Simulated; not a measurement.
# Magnetic state of KCo2Se2 from several starts

A self-consistent run ends on one state, which hangs on the start. Several orders of KCo2Se2 are therefore started and their energies compared.

Calculated with an electronic-structure code; PBEsol with U = 3.5 eV on Co d; plane-wave spin-polarised DFT, collinear, default PAW files, self-consistent single point.

Report form: the programs' logs are mostly left out.

## Step 1: Set-up

It takes space group I4/mmm (No. 139, tetragonal). Conventional cell: a = 3.898 Å, b = 3.898 Å, c = 13.341 Å, α = 90.00°, β = 90.00°, γ = 90.00°. Nearest to K lie 8 Se at 3.41 Å. Co has 4 Se at 2.35 Å nearest. Se has 4 Co at 2.35 Å and 4 K at 3.41 Å nearest. Farther neighbours and most contacts between anions are not listed.

## Step 2: Run 1 (ferro ++)

All moments start parallel, the simplest order.

input.yaml

```yaml
crystal:
  lattice:
    - [-1.948806, 1.948806, 6.67027]
    - [1.948806, -1.948806, 6.67027]
    - [1.948806, 1.948806, -6.67027]
  atoms:
    - { symbol: K, position: [0.0, 0.0, 0.0] }
    - { symbol: Co, position: [0.25, 0.75, 0.5], spin: 3.0 }
    - { symbol: Co, position: [0.75, 0.25, 0.5], spin: 3.0 }
    - { symbol: Se, position: [0.349074, 0.349074, 0.0] }
    - { symbol: Se, position: [0.650926, 0.650926, 0.0] }
magnetization:
  spin_polarized: true
kpoints:
  mp_grid: { grid: [8, 8, 8] }
hamiltonian:
  xc: pbesol
  hubbard:
    sites: [{ species: Co, l: d, u_eff: 3.5 }]
    projectors: ortho-atomic
scf:
  occupations: { method: fermi_dirac, width: 0.05 }
checkpoint:
  write: ground.run
  compress: false
  write_wavefunctions: false
  write_every: 100000
```

Launch:

```console
> dft run input.yaml --threads 8 --pin off --max-ram 15360MiB --backend cpu --events-out ev --progress --plain --runs-dir out
```

Elapsed: 6.4 min, on 8 threads of Arm Neoverse V2, shared host; peak memory 6.4 GiB.

The run was cut off at the time limit after its SCF loop had closed; no result of it is taken.

## Step 3: Run 2 (antiferro +−)

Opposed moments come next; the k mesh has the same density, so that energies compare.

input.yaml: that of step 2 with these lines changed.

```diff
@@ -8,3 +8,3 @@
     - { symbol: Co, position: [0.25, 0.75, 0.5], spin: 3.0 }
-    - { symbol: Co, position: [0.75, 0.25, 0.5], spin: 3.0 }
+    - { symbol: Co, position: [0.75, 0.25, 0.5], spin: -3.0 }
     - { symbol: Se, position: [0.349074, 0.349074, 0.0] }
```

Wall time 2.2 min (8 threads); peak memory 3.7 GiB.

Site moment by atom:

| atom | site moment (μB) |
| --- | --- |
| K1 | 0.00 |
| Co2 | 1.83 |
| Co3 | -1.83 |
| Se4 | 0.03 |
| Se5 | -0.03 |

The run ends antiferromagnetic, with moments up to 1.83 μB.

## Step 4: Start 3: antiferro q=(0,0,1/2) +−+−

Wavevectors q are in fractions of the reciprocal vectors of the first cell as typed.

To compare like with like, the orbital state of the lowest run so far is carried over.

This order needs a doubled cell of 10 atoms.

input.yaml

```yaml
crystal:
  lattice:
    - [-1.948806, 1.948806, 6.67027]
    - [1.948806, -1.948806, 6.67027]
    - [3.897612, 3.897612, -13.34054]
  atoms:
    - { symbol: K, position: [0.0, 0.0, 0.0] }
    - { symbol: K, position: [0.0, 0.0, 0.5] }
    - { symbol: Co, position: [0.25, 0.75, 0.25], spin: 3.0 }
    - { symbol: Co, position: [0.25, 0.75, 0.75], spin: -3.0 }
    - { symbol: Co, position: [0.75, 0.25, 0.25], spin: 3.0 }
    - { symbol: Co, position: [0.75, 0.25, 0.75], spin: -3.0 }
    - { symbol: Se, position: [0.349074, 0.349074, 0.0] }
    - { symbol: Se, position: [0.349074, 0.349074, 0.5] }
    - { symbol: Se, position: [0.650926, 0.650926, 0.0] }
    - { symbol: Se, position: [0.650926, 0.650926, 0.5] }
magnetization:
  spin_polarized: true
kpoints:
  mp_grid: { grid: [8, 8, 4] }
hamiltonian:
  xc: pbesol
  hubbard:
    occupation_matrices:
      a1_more:
        matrix:
          - [0.9806, 0.0, 0.0, -0.0029, 0.0]
          - [0.0, 0.952, 0.0, 0.0, 0.0]
          - [0.0, 0.0, 0.9794, 0.0, 0.0]
          - [-0.0029, 0.0, 0.0, 0.9765, 0.0]
          - [0.0, 0.0, 0.0, 0.0, 0.9696]
      a1_less:
        matrix:
          - [0.8987, 0.0, 0.0, 0.205, 0.0]
          - [0.0, 0.7442, 0.0, 0.0, 0.0]
          - [0.0, 0.0, 0.1518, 0.0, 0.0]
          - [0.205, 0.0, 0.0, 0.2166, 0.0]
          - [0.0, 0.0, 0.0, 0.0, 0.9668]
      a2_more:
        matrix:
          - [0.9806, 0.0, 0.0, -0.0029, 0.0]
          - [0.0, 0.952, 0.0, 0.0, 0.0]
          - [0.0, 0.0, 0.9794, 0.0, 0.0]
          - [-0.0029, 0.0, 0.0, 0.9765, 0.0]
          - [0.0, 0.0, 0.0, 0.0, 0.9696]
      a2_less:
        matrix:
          - [0.8987, 0.0, 0.0, 0.205, 0.0]
          - [0.0, 0.7442, 0.0, 0.0, 0.0]
          - [0.0, 0.0, 0.1518, 0.0, 0.0]
          - [0.205, 0.0, 0.0, 0.2166, 0.0]
          - [0.0, 0.0, 0.0, 0.0, 0.9668]
    sites:
      - { site: 2, l: d, u_eff: 3.5, starting_ns: [{ spin: up, occupation_matrix: a1_more }, { spin: down, occupation_matrix: a1_less }] }
      - { site: 3, l: d, u_eff: 3.5, starting_ns: [{ spin: up, occupation_matrix: a1_less }, { spin: down, occupation_matrix: a1_more }] }
      - { site: 4, l: d, u_eff: 3.5, starting_ns: [{ spin: up, occupation_matrix: a2_more }, { spin: down, occupation_matrix: a2_less }] }
      - { site: 5, l: d, u_eff: 3.5, starting_ns: [{ spin: up, occupation_matrix: a2_less }, { spin: down, occupation_matrix: a2_more }] }
    projectors: ortho-atomic
scf:
  occupations: { method: fermi_dirac, width: 0.05 }
  lower_state_search: "off"
checkpoint:
  write: ground.run
  compress: false
  write_wavefunctions: false
  write_every: 100000
```

Run time: 41 s. Hardware: 8 threads; peak memory 2.7 GiB; 5.4 min of CPU time.

Site moment by atom:

| atom | site moment (μB) |
| --- | --- |
| K1 | 0.00 |
| K2 | 0.00 |
| Co3 | 1.80 |
| Co4 | -1.80 |
| Co5 | 1.80 |
| Co6 | -1.80 |
| Se7 | 0.00 |
| Se8 | 0.00 |
| Se9 | 0.00 |
| Se10 | 0.00 |

The run ends antiferromagnetic, with moments up to 1.80 μB.

## Step 5: Run 4 (antiferro q=(0,1/2,0) +−+−)

The density is converged from the given moments; the state reached depends on that start.

The shells start from the occupation matrices of the lowest run so far, in the hope that the orders share one orbital state.

This order needs a doubled cell of 10 atoms.

This run holds the same structure in another cell (b 7.217 → 14.434 Å, c 14.434 → 7.217 Å).

input.yaml

```yaml
crystal:
  lattice:
    - [-1.948806, 1.948806, 6.67027]
    - [3.897612, -3.897612, 13.34054]
    - [1.948806, 1.948806, -6.67027]
  atoms:
    - { symbol: K, position: [0.0, 0.0, 0.0] }
    - { symbol: K, position: [0.0, 0.5, 0.0] }
    - { symbol: Co, position: [0.25, 0.375, 0.5], spin: 3.0 }
    - { symbol: Co, position: [0.25, 0.875, 0.5], spin: -3.0 }
    - { symbol: Co, position: [0.75, 0.125, 0.5], spin: 3.0 }
    - { symbol: Co, position: [0.75, 0.625, 0.5], spin: -3.0 }
    - { symbol: Se, position: [0.349074, 0.174537, 0.0] }
    - { symbol: Se, position: [0.349074, 0.674537, 0.0] }
    - { symbol: Se, position: [0.650926, 0.325463, 0.0] }
    - { symbol: Se, position: [0.650926, 0.825463, 0.0] }
magnetization:
  spin_polarized: true
kpoints:
  mp_grid: { grid: [8, 4, 8] }
hamiltonian:
  xc: pbesol
  hubbard:
    occupation_matrices:
      a1_more:
        matrix:
          - [0.9776, 0.0, 0.0, -0.0039, 0.0024]
          - [0.0, 0.9509, -0.0019, 0.0, 0.0]
          - [0.0, -0.0019, 0.9741, 0.0, 0.0]
          - [-0.0039, 0.0, 0.0, 0.9754, 0.0058]
          - [0.0024, 0.0, 0.0, 0.0058, 0.9721]
      a1_less:
        matrix:
          - [0.8742, 0.0, 0.0, 0.2186, 0.0941]
          - [0.0, 0.738, 0.1213, 0.0, 0.0]
          - [0.0, 0.1213, 0.188, 0.0, 0.0]
          - [0.2186, 0.0, 0.0, 0.3725, -0.2783]
          - [0.0941, 0.0, 0.0, -0.2783, 0.8172]
      a2_more:
        matrix:
          - [0.9776, 0.0, 0.0, -0.0039, 0.0024]
          - [0.0, 0.9509, -0.0019, 0.0, 0.0]
          - [0.0, -0.0019, 0.9741, 0.0, 0.0]
          - [-0.0039, 0.0, 0.0, 0.9754, 0.0058]
          - [0.0024, 0.0, 0.0, 0.0058, 0.9721]
      a2_less:
        matrix:
          - [0.8742, 0.0, 0.0, 0.2186, 0.0941]
          - [0.0, 0.738, 0.1213, 0.0, 0.0]
          - [0.0, 0.1213, 0.188, 0.0, 0.0]
          - [0.2186, 0.0, 0.0, 0.3725, -0.2783]
          - [0.0941, 0.0, 0.0, -0.2783, 0.8172]
    sites:
      - { site: 2, l: d, u_eff: 3.5, starting_ns: [{ spin: up, occupation_matrix: a1_more }, { spin: down, occupation_matrix: a1_less }] }
      - { site: 3, l: d, u_eff: 3.5, starting_ns: [{ spin: up, occupation_matrix: a1_less }, { spin: down, occupation_matrix: a1_more }] }
      - { site: 4, l: d, u_eff: 3.5, starting_ns: [{ spin: up, occupation_matrix: a2_more }, { spin: down, occupation_matrix: a2_less }] }
      - { site: 5, l: d, u_eff: 3.5, starting_ns: [{ spin: up, occupation_matrix: a2_less }, { spin: down, occupation_matrix: a2_more }] }
    projectors: ortho-atomic
scf:
  occupations: { method: fermi_dirac, width: 0.05 }
  lower_state_search: "off"
checkpoint:
  write: ground.run
  compress: false
  write_wavefunctions: false
  write_every: 100000
```

Run time: 73 s. Hardware: 8 threads; peak memory 3.8 GiB.

The program warns that the typed orbital occupations were not kept in this run.

The run ends antiferromagnetic, with moments up to 1.87 μB.

## Step 6: Start 5: antiferro +−

The same order again, its shells started from the orbital state of the lowest run.

input.yaml

```yaml
crystal:
  lattice:
    - [-1.948806, 1.948806, 6.67027]
    - [1.948806, -1.948806, 6.67027]
    - [1.948806, 1.948806, -6.67027]
  atoms:
    - { symbol: K, position: [0.0, 0.0, 0.0] }
    - { symbol: Co, position: [0.25, 0.75, 0.5], spin: 3.0 }
    - { symbol: Co, position: [0.75, 0.25, 0.5], spin: -3.0 }
    - { symbol: Se, position: [0.349074, 0.349074, 0.0] }
    - { symbol: Se, position: [0.650926, 0.650926, 0.0] }
magnetization:
  spin_polarized: true
kpoints:
  mp_grid: { grid: [8, 8, 8] }
hamiltonian:
  xc: pbesol
  hubbard:
    occupation_matrices:
      a1_more:
        matrix:
          - [0.9776, 0.0, 0.0, -0.0039, 0.0024]
          - [0.0, 0.9509, -0.0019, 0.0, 0.0]
          - [0.0, -0.0019, 0.9741, 0.0, 0.0]
          - [-0.0039, 0.0, 0.0, 0.9754, 0.0058]
          - [0.0024, 0.0, 0.0, 0.0058, 0.9721]
      a1_less:
        matrix:
          - [0.8742, 0.0, 0.0, 0.2186, 0.0941]
          - [0.0, 0.738, 0.1213, 0.0, 0.0]
          - [0.0, 0.1213, 0.188, 0.0, 0.0]
          - [0.2186, 0.0, 0.0, 0.3725, -0.2783]
          - [0.0941, 0.0, 0.0, -0.2783, 0.8172]
      a2_more:
        matrix:
          - [0.9776, 0.0, 0.0, -0.0039, 0.0024]
          - [0.0, 0.9509, -0.0019, 0.0, 0.0]
          - [0.0, -0.0019, 0.9741, 0.0, 0.0]
          - [-0.0039, 0.0, 0.0, 0.9754, 0.0058]
          - [0.0024, 0.0, 0.0, 0.0058, 0.9721]
      a2_less:
        matrix:
          - [0.8742, 0.0, 0.0, 0.2186, 0.0941]
          - [0.0, 0.738, 0.1213, 0.0, 0.0]
          - [0.0, 0.1213, 0.188, 0.0, 0.0]
          - [0.2186, 0.0, 0.0, 0.3725, -0.2783]
          - [0.0941, 0.0, 0.0, -0.2783, 0.8172]
    sites:
      - { site: 1, l: d, u_eff: 3.5, starting_ns: [{ spin: up, occupation_matrix: a1_more }, { spin: down, occupation_matrix: a1_less }] }
      - { site: 2, l: d, u_eff: 3.5, starting_ns: [{ spin: up, occupation_matrix: a2_less }, { spin: down, occupation_matrix: a2_more }] }
    projectors: ortho-atomic
scf:
  occupations: { method: fermi_dirac, width: 0.05 }
  lower_state_search: "off"
checkpoint:
  write: ground.run
  compress: false
  write_wavefunctions: false
  write_every: 100000
```

It took 71 s on 8 threads; peak memory 1.4 GiB; 9.2 min of CPU time.

The program warns that the typed orbital occupations were not kept in this run.

The run ends antiferromagnetic, with moments up to 1.83 μB.

It ends on the same state as the earlier run of this order.

## Step 7: Energies of the orders

Lowest of the starts tried; no proof of the ground state. Ranking, by row:

| typed order | final state | order kept | energy over the lowest (meV an atom) | energy (meV a magnetic atom) | largest moment (μB) | net moment (μB a cell) | atoms |
| --- | --- | --- | --- | --- | --- | --- | --- |
| antiferro q=(0,0,1/2) +-+- | antiferromagnetic | yes | 0 | 0 | 1.805 | 0 | 10 |
| antiferro +- | antiferromagnetic | yes | 8.286 | 20.71 | 1.827 | 0 | 5 |
| antiferro q=(0,1/2,0) +-+- | antiferromagnetic | yes | 15.38 | 38.46 | 1.875 | 0 | 10 |

## Step 8: What came out

```yaml
lowest_state_found: antiferromagnetic (typed antiferro q=(0,0,1/2) +−+−)
largest_site_moment_in_that_state: 1.80 μB
net_moment_a_cell_in_that_state: 0 μB
next_state: antiferromagnetic, 20.7 meV a magnetic atom higher
```

**Reading.** Of the runs that finished, the antiferromagnetic state from the start «antiferro q=(0,0,1/2) +−+−» lies lowest, with moments up to 1.80 μB, 21 meV a magnetic atom below the next, another antiferromagnetic state. The moments on Co change by no more than 4 % between the orders, so they keep their size. Some runs did not keep the orbital occupations they were started from; how far that moves their energies was not tested. Not in the ranking, since the run did not finish: «ferro ++».

**Limits.** Only free energies at a smearing of 0.05 eV are compared; with states at the Fermi level the differences shift at zero width. Only 3 distinct collinear end states were compared; further patterns, canted and longer-period orders are not in the ranking. The cell is a computed entry of a database, at its computed volume; whether it is the phase that this substance takes at low temperature was not checked, so the results belong to this structure alone. The program's own search for lower states was off in the run that this rests on. This state has no gap, for one spin at least. Whether the real crystal is a metal was not checked: correlation or a distortion that this level or cell lacks can open a gap in such compounds, and a U can create order in a metal.

[Logs and program files are shortened in this print: banners, set-up blocks, solver, clock and traceback lines can be left out without a mark of their own.]

[Logs are printed without paths, hosts, clocks, repeated set-up lines and the standing remarks that a program may print on its own settings, such as how far it seeks lower states.]

[Hosts, paths, dates, database ids (printed as entryN), source tags and the programs' standing remarks are cut or masked in the printed files.]

[Where a cell is said to come from a database of computed structures, the database is the Materials Project.]
